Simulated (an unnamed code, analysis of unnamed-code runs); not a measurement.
# Local vibrational mode of the N-H pair in ZnO (PBE), part 2 of 2

Aim: the local vibrational mode of the N-H pair in ZnO, to be set beside the measurement. Set-up: PBE, 72-site cell, PBE lattice, 350 eV, k: the single point 1/4 1/4 1/4. The model is a cell of 72 host atoms with N put on another atom's site and H put in between. The frequencies come from force constants among the defect atom and its neighbours, with the masses of the isotopes named. This set-up takes another basis size than the usual one.

unnamed code; PBE, 72-site cell, PBE lattice, 350 eV, k: the single point 1/4 1/4 1/4.

So far. Step 2 (Relaxation, charge 0): Neighbours of the added atoms: H73: N36 1.04, Zn33 2.08, Zn38 2.09 Å.

### 3. Local vibrational modes

A local mode lives on the defect and the atoms next to it, so only the sites listed in the input are displaced, which costs far fewer SCF runs than the whole cell would.

This step: plane-wave PAW DFT, PBE; finite-displacement force constants among the atoms nearest to a defect, the others at rest.

File modes/input.yaml:

```yaml
crystal:
  lattice:
    - [9.82922723, 0.0, 0.0]
    - [-4.91461362, 8.51236048, 0.0]
    - [0.0, 0.0, 10.57248799]
  atoms:
    - { symbol: Zn, position: [0.107725986, 0.21940004, 0.249526434] }
    - { symbol: Zn, position: [0.220745945, 0.109825738, 0.000312499] }
    - { symbol: O, position: [0.22000123, 0.109654303, 0.189908151] }
    - { symbol: O, position: [0.115954676, 0.225701456, 0.439070201] }
    - { symbol: Zn, position: [0.113794273, 0.224920379, 0.747266401] }
    - { symbol: Zn, position: [0.221030728, 0.10827577, 0.499694894] }
    - { symbol: O, position: [0.222474824, 0.110386965, 0.689401516] }
    - { symbol: O, position: [0.110462204, 0.220877515, 0.937141883] }
    - { symbol: Zn, position: [0.107716126, 0.555481508, 0.249694301] }
    - { symbol: Zn, position: [0.219975466, 0.44292179, -0.00430606] }
    - { symbol: O, position: [0.211927517, 0.43944608, 0.184711975] }
    - { symbol: O, position: [0.116214024, 0.555758033, 0.439238186] }
    - { symbol: Zn, position: [0.11381825, 0.555946711, 0.747241236] }
    - { symbol: Zn, position: [0.236028353, 0.450317624, 0.494352671] }
    - { symbol: O, position: [0.227352518, 0.447075319, 0.685071761] }
    - { symbol: O, position: [0.110430607, 0.555603575, 0.93713773] }
    - { symbol: Zn, position: [0.107731967, 0.88742874, 0.250120784] }
    - { symbol: Zn, position: [0.220814161, 0.776740066, 0.000290664] }
    - { symbol: O, position: [0.220037427, 0.777263075, 0.189907222] }
    - { symbol: O, position: [0.107675552, 0.886573731, 0.43974343] }
    - { symbol: Zn, position: [0.109947554, 0.888455622, 0.750523548] }
    - { symbol: Zn, position: [0.221250741, 0.778206886, 0.499656419] }
    - { symbol: O, position: [0.222539083, 0.77891008, 0.689342082] }
    - { symbol: O, position: [0.109453974, 0.887713814, 0.940134604] }
    - { symbol: Zn, position: [0.442782069, 0.222394671, 0.250081487] }
    - { symbol: Zn, position: [0.55617936, 0.111058476, 0.001793199] }
    - { symbol: O, position: [0.554370366, 0.110949087, 0.190860269] }
    - { symbol: O, position: [0.442743438, 0.216541243, 0.439730008] }
    - { symbol: Zn, position: [0.44295096, 0.218920588, 0.753038946] }
    - { symbol: Zn, position: [0.559028089, 0.112565552, 0.500827271] }
    - { symbol: O, position: [0.557205629, 0.112225651, 0.690434504] }
    - { symbol: O, position: [0.443079921, 0.220090944, 0.941586449] }
    - { symbol: Zn, position: [0.431008634, 0.549886826, 0.24176521] }
    - { symbol: Zn, position: [0.555357042, 0.443436741, -0.001262029] }
    - { symbol: O, position: [0.551827192, 0.443146404, 0.187671852] }
    - { symbol: "N", position: [0.465814155, 0.56662478, 0.435567021] }
    - { symbol: Zn, position: [0.447454665, 0.55753329, 0.750399197] }
    - { symbol: Zn, position: [0.550615786, 0.431595162, 0.509341764] }
    - { symbol: O, position: [0.556761161, 0.442031061, 0.696529477] }
    - { symbol: O, position: [0.4436243, 0.554952307, 0.939859067] }
    - { symbol: Zn, position: [0.442829953, 0.888160928, 0.250052927] }
    - { symbol: Zn, position: [0.555446276, 0.778149104, -0.00160143] }
    - { symbol: O, position: [0.552050658, 0.776582033, 0.187214978] }
    - { symbol: O, position: [0.442971655, 0.892610651, 0.439705344] }
    - { symbol: Zn, position: [0.443138269, 0.891332349, 0.752681242] }
    - { symbol: Zn, position: [0.551289463, 0.785132933, 0.508452096] }
    - { symbol: O, position: [0.556947361, 0.78192991, 0.696059372] }
    - { symbol: O, position: [0.443052836, 0.889249848, 0.941272314] }
    - { symbol: Zn, position: [0.776480015, 0.221796218, 0.250194949] }
    - { symbol: Zn, position: [0.889213218, 0.110913629, -8.8355e-05] }
    - { symbol: O, position: [0.886068371, 0.10918175, 0.189609546] }
    - { symbol: O, position: [0.780436548, 0.223188195, 0.439782098] }
    - { symbol: Zn, position: [0.779402656, 0.223307822, 0.75019815] }
    - { symbol: Zn, position: [0.892872028, 0.113018652, 0.499263326] }
    - { symbol: O, position: [0.8910923, 0.112994383, 0.689042219] }
    - { symbol: O, position: [0.777773269, 0.221939865, 0.93990354] }
    - { symbol: Zn, position: [0.772854587, 0.552611099, 0.250893972] }
    - { symbol: Zn, position: [0.889221328, 0.444152155, 3.6484e-05] }
    - { symbol: O, position: [0.886049869, 0.443886212, 0.18976973] }
    - { symbol: O, position: [0.776108837, 0.551981943, 0.441304056] }
    - { symbol: Zn, position: [0.780756403, 0.55611005, 0.751261626] }
    - { symbol: Zn, position: [0.892987343, 0.445578017, 0.499296577] }
    - { symbol: O, position: [0.891110644, 0.445114214, 0.689071962] }
    - { symbol: O, position: [0.778108055, 0.555282484, 0.940523634] }
    - { symbol: Zn, position: [0.77294365, 0.887373657, 0.250719497] }
    - { symbol: Zn, position: [0.887695656, 0.776747079, 0.001750446] }
    - { symbol: O, position: [0.884968968, 0.775866177, 0.191395826] }
    - { symbol: O, position: [0.776799384, 0.890078174, 0.440954831] }
    - { symbol: Zn, position: [0.780780232, 0.8917936, 0.751074744] }
    - { symbol: Zn, position: [0.885542071, 0.775474889, 0.500331148] }
    - { symbol: O, position: [0.888225798, 0.777501559, 0.690039721] }
    - { symbol: O, position: [0.778224914, 0.888874253, 0.940343367] }
    - { symbol: H, position: [0.578693447, 0.619989564, 0.39828729] }
basis:
  ecutwfc: 350
  xc_grid: 2
hamiltonian:
  xc: pbe
kpoints:
  mp_grid: { grid: [1, 1, 1], shift: [0.25, 0.25, 0.25] }
scf:
  occupations: { method: fermi_dirac, width: 0.01 }
  max_iter: 120
output: {}
checkpoint:
  read: "../relax.run"
phonons:
  supercell: [1, 1, 1]
  displaced_sites: [32, 35, 37, 45, 72]
```

The run is started by

```bash
$ dft run input.yaml --threads 2 --pin off --max-ram 4710MiB --backend cpu --events-out ev --progress --plain --runs-dir out
```

Numbers of over 12 decimals in the logs are rounded to 6 here.

Log:

```text
[...]
Crystal: 73 atoms, lattice volume = 884.599 Å³
Basis set: ecut = 350 eV, 13059 PW (Γ), exchange–correlation on 120×120×144 points (8 copies of the dense FFT grid, shifted against one another)
Bands: 397, of which v1, the nominal top of the filled ones, is band 324 counted from 1 (323 counted from 0)
Symmetry: 1 space group operations
k-points: 1
[...]
iter 1 solved again at ethr=6.61e-12 eV; its pass at ethr=3.10e-3 eV (dr2=4.28e-8 eV) is discarded
[...]
SCF iter   6: F=-139755.085987 eV  HF=-139755.085987 eV  |F-HF|=1.16e-10  |Δ(HF+E_count)|=  5.82e-11  Δρ=5.76e-8  dr2=2.64e-11  ethr=1.00e-12  ⟨swp⟩=4.0  Hψ=1149  notcnv=0
SCF 1 converged in 6 iterations: F = -139755.085987 eV  dr2 = 2.64e-11
[...]
SCF 2 converged in 10 iterations: F = -139755.085944 eV  dr2 = 5.66e-12
[...]
symmetry images taken by strict's conditions (phonons.symmetry_images: auto; settled by no image being taken that strict refuses)
  force constants formed among 5 of 73 sites (Zn 32, N 35, Zn 37, Zn 45, H 72); the other 68 at rest. The modes move the named sites alone.
  the frequencies, the zero-point energy and the sums are of the block with the acoustic sum rule laid on its rows. Row sums over every site: 3.9e-4 eV/Å² at the most
  transpose residual: 3.6e-4 eV/Å²
  largest component of a force at the reference: 6.6e-3 eV/Å on a named site, 2.5e-3 eV/Å on a site at rest
  frequencies among the named sites at Γ of the cell (cm⁻¹): 130.56 132.31 154.02 167.77 180.78 199.59 207.01 211.61 236.11 363.05 388.55 416.41 704.01 753.81 3186.36
  unstable modes among the named sites: 0
  frequencies as built, with no sum rule (cm⁻¹): 130.56 132.31 154.02 167.77 180.78 199.59 207.02 211.61 236.11 363.05 388.56 416.41 704.02 753.84 3186.36
  zero-point energy: 0.460723 eV/cell   skipped modes (ω ≤ 0): 0
  not written: the harmonic force-constant file, the file of eigenvectors (these modes' are written with the force constants), the density of states and the dispersion, which are of every site
[key lines of the parts left out:]
SCF converged after 6 iterations
Free energy (F): -139755.085987 eV
Fermi energy:    7.827495 eV
```

It took 25 min on 2 threads of Arm Neoverse V1, shared host; peak memory 1.7 GiB.

Read from the output:

| Quantity | Value |
| --- | --- |
| free energy | -139755.0860 eV |

The modes with the largest weight on the probed atoms (the light atom of a pair), for the masses of each isotope. Modes of the displaced atoms (local only where they lie over the host's phonons):

```
isotopes  mode (cm⁻¹)  share of the defect atoms
       H         3187                      0.933
       H        753.9                      0.916
       H        704.1                      0.884
       D         2329                      0.872
       D          560                      0.773
       D        536.4                      0.632
```

### 4. Results

- distance from the defect atom to its nearest neighbour: 1.039 Å
- N-H stretch, 1H: 3187 cm⁻¹
- N-D stretch, 2H: 2329 cm⁻¹
- time of the whole chain: 30 min on 2 threads

In words: N-H stretch, 1H: computed 3187 cm⁻¹, measured 3150.6 cm⁻¹; 36 cm⁻¹ (1 %) above the measurement. N-D stretch, 2H: computed 2329 cm⁻¹, measured 2339.7 cm⁻¹; 11 cm⁻¹ (0 %) below the measurement. The computed value is harmonic, while the measured line is the anharmonic fundamental, which for X–H stretches usually lies a few per cent lower. Only the named neighbours move, so modes near the host's band are approximate. Limits: the cell was relaxed at this lower cutoff, where the basis error moves the lattice constant.

[Logs are printed without paths, hosts, clocks, repeated set-up lines and the standing remarks that a program may print on its own settings, such as how far it seeks lower states.]

[Hosts, paths, dates, database ids (printed as entryN), source tags and the programs' standing remarks are cut or masked in the printed files.]

[For some hosts the program warned that the k-mesh of the response run may be too coarse for force constants and the static dielectric constant; such warnings are not shown here.]
